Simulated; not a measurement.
# Li_Mg-Sb_O in MgO (Fm-3m), charge −1, part 2 of 2

Aim: the structure, spin and electronic states of Li_Mg-Sb_O in MgO (Fm-3m) with charge −1. The model is a cell of 54 host atoms with 1 Mg and 1 O taken out and 1 Li and 1 Sb put in.

Plane-wave PAW DFT, r2SCAN; relaxation and single points of a defect supercell at fixed charge in a uniform background.

So far: Starting point; Relaxation, r2SCAN.

### 3. Single point

Level of this step: plane-wave PAW DFT, r2SCAN; single point of a charged defect supercell on the structure relaxed with r2SCAN; PAW set soft_1.

Defect states can disperse in a cell of this size, so the energy is taken again at a 2×2×2 shifted mesh, on the relaxed structure. This run also reports how far each state near the gap is spread, and the spin density at the nuclei.

The sampling is now a 2×2×2 shifted mesh.

qm1_M1.point/input.yaml

```yaml
crystal:
  checkpoint: "../qm1_M1.relax.run"
  host: checkpoint
total_charge: -1
basis:
  ecutwfc: 500
  xc_grid: 2
hamiltonian:
  xc: r2scan
  pseudopotentials: { kind: paw, paw: { folder: soft_1 } }
kpoints:
  mp_grid: { grid: [2, 2, 2], shift: [0.5, 0.5, 0.5] }
magnetization:
  spin_polarized: true
  initial_magnetization: 1
  spin_locking: { lock_magnetization: hard }
scf:
  occupations: { method: fermi_dirac, width: 0.01 }
  max_iter: 100
output:
  forces: true
  eigenvalues: true
  charged_corrections:
    epsilon: 3.24
    static_epsilon: 10.37
    defect_position: [0.583333, 0.583333, 0.416667]
  eigenstates: { localisation: true }
  populations: true
  efg: {}
checkpoint:
  read: "../qm1_M1.relax.run"
  write: "../qm1_M1.point.run"
  compress: false
  write_wavefunctions: false
  write_every: 100000
```

Run with:

```sh
$ dft run input.yaml --threads 4 --pin off --max-ram 7536MiB --backend cpu --events-out ev --progress --plain --runs-dir out
```

Numbers of over 12 decimals in the logs are rounded to 6 here.

What it wrote:

```text
[...]
crystal.checkpoint: the structure is that of <dir>, a `relax` run, at its step 11: its result, under r2scan at a charge of -1 e; 54 atoms read, 0 with a starting moment; crystal.structure_sha256 for this input is
Sb: output.efg is read without spin–orbit coupling, which moves field gradients at and beside such atoms by some per cent and up to a factor of two; PAW files take it under magnetization.noncollinear and magnetization.spin_orbit
[...]
Crystal: 54 atoms, lattice volume = 502.776 Å³
Basis set: ecut = 500 eV, 12675 PW (Γ), exchange–correlation on 144×144×144 points (8 copies of the dense FFT grid, shifted against one another)
Bands: 272, of which v1, the nominal top of the filled ones, is band 218 counted from 1 (217 counted from 0)
Symmetry: 1 space group operations
[...]
k-points: 4 of 8 (time reversal used)
[...]
Stability of the state it starts from, as read at its close in the collinear treatment: not read, because the mixer in use, unlike msr1, does not test its closes by its own steps (another_mixer); its run was given moments
Starting moments: Σ|m| = 1 μB on 54 of 54 sites; this step starts from the density that it was given
[...]
SCF iter  11: F=-71639.485436 eV  HF=-71639.485436 eV  |F-HF|=5.68e-10  |Δ(HF+E_count)|=   5.42e-8  Δρ=8.76e-7 (↑8.70e-7 ↓8.76e-7)  dr2=1.06e-8  dr2_τ=1.59e-10  dr2_m=2.84e-10  M=1.000 μB ∫|m|=1.180 μB  ethr=2.30e-11  ⟨swp⟩=8.5  Hψ=9335  notcnv=0
SCF 1 converged in 11 iterations: F = -71639.485436 eV  dr2 = 1.06e-8
[...]
this state was not tested for a lower state beside it, because the mixer in use, unlike msr1, does not test its closes by its own steps (another_mixer; see scf.mixing.algorithm and scf.lower_state_search)
SCF converged after 11 iterations
Magnetization: 1.0000 μB (218.0000 up, 217.0000 down)
Absolute magnetization: 1.1785 μB (∫|ρ↑−ρ↓|, with the PAW one-centre terms)
[...]
Per-site moments (μB) at R_I (Å): [(-6.674311138370016e-6, 0.835605), (0.0014092, 0.863071), (-1.721783015229012e-5, 0.833069), [... 51 left out ...]
Free energy (F): -71639.485436 eV
[...]
Internal energy: -71639.485436 eV  (E = F + TS)
E sigma→0 (E₀):  -71639.485436 eV
Fermi energy:    11.380628 (↑ 12.718576, ↓ 11.380628) eV
[...]
--- Forces (eV/Å), atoms counted from 1 ---
  atom   1  Mg    -0.00118771    -0.00228853     0.00064797
  atom   2  O      0.00751618     0.00813671    -0.01806626
  [... 25 atoms left out ...]
  atom  28  Sb    -0.04472565    -0.03938992    -0.02726561
  [... 3 atoms left out ...]
  atom  32  O      0.04474496     0.07867958    -0.02270074
  atom  33  Mg    -0.02997516    -0.00826113     0.03958925
  atom  34  O     -0.07158961    -0.01614577    -0.03913139
  atom  35  Mg     0.01490535     0.03420983    -0.04530013
  [... 8 atoms left out ...]
  atom  44  O      0.08207886     0.04490519    -0.02667001
  atom  45  Mg    -0.00784161    -0.02869070     0.04123885
  atom  46  O     -0.01771193    -0.07006029    -0.04032331
  atom  47  Mg     0.03255800     0.01473127    -0.04422633
  [... 3 atoms left out ...]
  atom  51  Li    -0.03102366    -0.03604145     0.01470424
  [... 3 atoms left out ...]
  max |Σ_I F_I| component: 1.44e-2 eV/Å
--- PAW observables at the nuclei: V_zz in 10²¹ V/m², potentials from the cell's mean, atoms counted from 1 ---
  [... 54 lines on atoms farther from the defect left out ...]
  atom  28  Sb V_zz =   +80.743861   η = 0.0190   by run symmetry: allowed
            electrostatic potential = -8411.651259 V   contact ρ = 1435294.797257 e/Å³   contact ρ_s (e/Å³): all electrons +3.014735, valence +2.447160
  [... 6 lines on atoms farther from the defect left out ...]
  atom  32  O  V_zz =    -1.536426   η = 0.4233   by run symmetry: allowed
[...]
atom  33  Mg V_zz =    -3.593752   η = 0.3145   by run symmetry: allowed
[...]
atom  34  O  V_zz =    -3.597870   η = 0.1967   by run symmetry: allowed
[...]
atom  35  Mg V_zz =    -3.267217   η = 0.1139   by run symmetry: allowed
[...]
atom  44  O  V_zz =    -1.566169   η = 0.4140   by run symmetry: allowed
[...]
atom  45  Mg V_zz =    -3.597364   η = 0.3132   by run symmetry: allowed
[...]
atom  46  O  V_zz =    -3.612751   η = 0.1931   by run symmetry: allowed
[...]
atom  47  Mg V_zz =    -3.257508   η = 0.1123   by run symmetry: allowed
[...]
atom  51  Li V_zz =    +0.279594   η = 0.6756   by run symmetry: allowed
[...]
--- Charged-cell corrections in eV (Makov–Payne, q = -1.000 e, ε = 3.240 of the electrons, 10.370 with the ions) ---
[...]
E_corr1          = +0.807157  (monopole, q²α_M/2εL)
  F Makov-Payne    = n/a  (the rows are of the electrons' constant alone; dft place-levels tells what screens the charge)
[...]
--- Band table (eV; the first three rows and the last of 8) ---
[...]
[... further k-points left out ...]
--- Löwdin populations: 54 sites ---
  site symbol       q [e]    m [muB]
     0     Mg      8.4235     0.0000
     1      O      7.4280     0.0015
  [... 25 atoms left out ...]
    27     Sb     16.4581     0.7169
  [... 3 atoms left out ...]
    31      O      7.3978     0.0709
    32     Mg      8.4508    -0.0031
    33      O      7.4263     0.0113
    34     Mg      8.4499    -0.0008
  [... 8 atoms left out ...]
    43      O      7.3982     0.0700
    44     Mg      8.4508    -0.0031
    45      O      7.4265     0.0109
    46     Mg      8.4499    -0.0007
  [... 3 atoms left out ...]
    50     Li      2.3131     0.0107
  [... 3 atoms left out ...]
  spilling = 0.008570 (of n_electrons = 435.000000)
```

Run time: 2.5 min. Hardware: 4 threads of Intel Xeon Platinum 8259CL at 2.50GHz (Skylake/Cascade Lake), shared host; peak memory 4 GiB.

Under r2SCAN at a 2×2×2 shifted mesh the largest force component on this structure is 0.08 eV/Å.

From eigenstates.tsv, first k-point; energies on the run's zero. The participation number counts the atoms that a state is spread over, of 54; bands count from 0.

```csv
spin,band,energy (eV),occupation,participation,largest share on,share
down,211,7.779,1.00,15.7,O40,0.12
down,212,7.880,1.00,16.2,O34,0.11
down,213,7.918,1.00,22.7,O30,0.07
down,214,7.987,1.00,7.6,O44,0.22
down,215,10.951,1.00,5.5,Sb28,0.40
down,216,11.204,1.00,5.4,Sb28,0.39
down,217,11.949,0.00,5.1,Sb28,0.41
down,218,14.417,0.00,52.0,O6,0.03
down,219,16.222,0.00,52.2,O54,0.03
down,220,16.680,0.00,48.4,O26,0.03
down,221,16.763,0.00,47.0,O12,0.04
up,212,7.822,1.00,12.5,O34,0.13
up,213,7.899,1.00,21.6,O30,0.08
up,214,7.919,1.00,16.6,O2,0.13
up,215,10.567,1.00,5.6,Sb28,0.38
up,216,10.815,1.00,5.5,Sb28,0.39
up,217,11.029,1.00,5.4,Sb28,0.39
up,218,14.408,0.00,51.9,O6,0.03
up,219,16.206,0.00,52.3,O54,0.03
up,220,16.623,0.00,45.5,Li51,0.05
up,221,16.728,0.00,46.0,O12,0.04
up,222,16.733,0.00,42.6,O30,0.05
```

Under r2SCAN at the first k-point of a 2×2×2 shifted mesh, the highest filled state is spin down, spread over 5 of 54 atoms, and the lowest empty one, 0.74 eV above it, is spin down, spread over 5 of 54 atoms.

Valence electrons by atom (Löwdin), nearest atoms first, with the excess over far atoms of the same element, which can also hold differences between inequivalent host sites (the log counts sites from 0):

```csv
atom,distance from the centre (Å),electrons,excess
Sb28,0.72,16.458,-
Li51,1.55,2.313,-
O44,2.51,7.398,-0.033
O46,2.52,7.427,-0.005
O32,2.52,7.398,-0.033
O34,2.52,7.426,-0.005
Mg47,2.58,8.450,0.013
Mg35,2.58,8.450,0.014
```

The largest moments in the atoms' spheres: Sb28 0.17, O32 0.07, O44 0.07, O24 0.04, O12 0.04, Li51 0.02 μB.

Contact couplings A = (2/3) μ0 ge μB gN μN ρs / (2S h), for each element's most abundant magnetic isotope:

| atom | isotope | distance from the centre (Å) | contact spin density (e/Å³) | A (MHz) |
| --- | --- | --- | --- | --- |
| Sb28 | 121Sb | 0.72 | 3.01 | 481.0 |
| O32 | 17O | 2.52 | 0.568 | -51.0 |
| O44 | 17O | 2.51 | 0.559 | -50.2 |
| Li51 | 7Li | 1.55 | 0.188 | 48.4 |
| Mg29 | 25Mg | 3.26 | 0.595 | -24.2 |
| O24 | 17O | 3.80 | 0.268 | -24.1 |
| O12 | 17O | 3.81 | 0.265 | -23.8 |
| O30 | 17O | 3.23 | 0.0709 | -6.4 |
| O22 | 17O | 3.84 | 0.0518 | -4.6 |
| O10 | 17O | 3.84 | 0.0499 | -4.5 |

From the caveats of place-levels on the r2SCAN run of this state at a 2×2×2 shifted mesh, each cut to its opening words:

- charge −1 (1 μB): its alignment with the host at atomic sites is doubtful: the cell is too small to show whether the defect's potential has decayed: take a larger one
- charge −1 (1 μB): the far atoms show a dipole or second moment of the defect's charge, for which the correction takes or leaves out 1.994 eV: further moments aren't read, and [...]
- charge −1 (1 μB): flagged: stability check not made

### 4. Summary of results

| Quantity | Value |
| --- | --- |
| charge | −1 |
| total moment | 1.00 μB, locked in the input |
| energy gained in the first finished relaxation of this state as set up | 7.55 eV, from the randomly displaced start |
| largest displacement from the ideal sites | 0.63 Å |
| atoms nearest to the centre | Sb 0.72, Li 1.55, O 2.51, O 2.52, O 2.52, O 2.52, Mg 2.58 Å |
| correction by place-levels, image charge and alignment (r2SCAN) | -0.15 eV |
| highest filled state at the first k-point | spin down, spread over 5 of 54 atoms |
| lowest empty state at the first k-point | 0.74 eV above it, spin down, spread over 5 of 54 atoms |
| largest contact hyperfine coupling | 481 MHz (121Sb, Sb28) |

**Reading.** At charge −1 the cell relaxes by 7.55 eV from its start (a figure that depends in part on that start) in its first finished relaxation; after the last one (r2SCAN) atoms stand up to 0.63 Å from the ideal sites; at the first k-point the highest filled state is spread over 5 of 54 atoms and the lowest empty one lies 0.74 eV above it. place-levels (r2SCAN) holds charge −1 at 1 μB, and puts (0/−1) at 3.33 eV and (−1/−2) at 4.36 eV above the valence top, with a gap of 5.68 eV. The energy fell by 7.546 eV from the randomly displaced start; against the sites as typed, Li51 ends farthest off, by 0.63 Å, once the mean shift is taken out. Against a neutral run at the same places, place-levels reads the difference in charge as narrow (1.20 Å where it is widest against the cell, wide from 1.26 Å); the carrier so read can be that of either run. What this leaves open: the images are only 8.9 Å apart; r2SCAN makes the gap too small and tends to spread out bound carriers; spin–orbit coupling, which can matter with heavy atoms, is left out.

[Logs are printed without paths, hosts, clocks, repeated set-up lines and the standing remarks that a program may print on its own settings, such as how far it seeks lower states.]

[Hosts, paths, dates, database ids (printed as entryN), source tags and the programs' standing remarks are cut or masked in the printed files.]

[A defect's name tells the site on which it was built; relaxed atoms can leave that site.]

[For some hosts the program warned that the k-mesh of the response run may be too coarse for force constants and the static dielectric constant; such warnings are not shown here.]
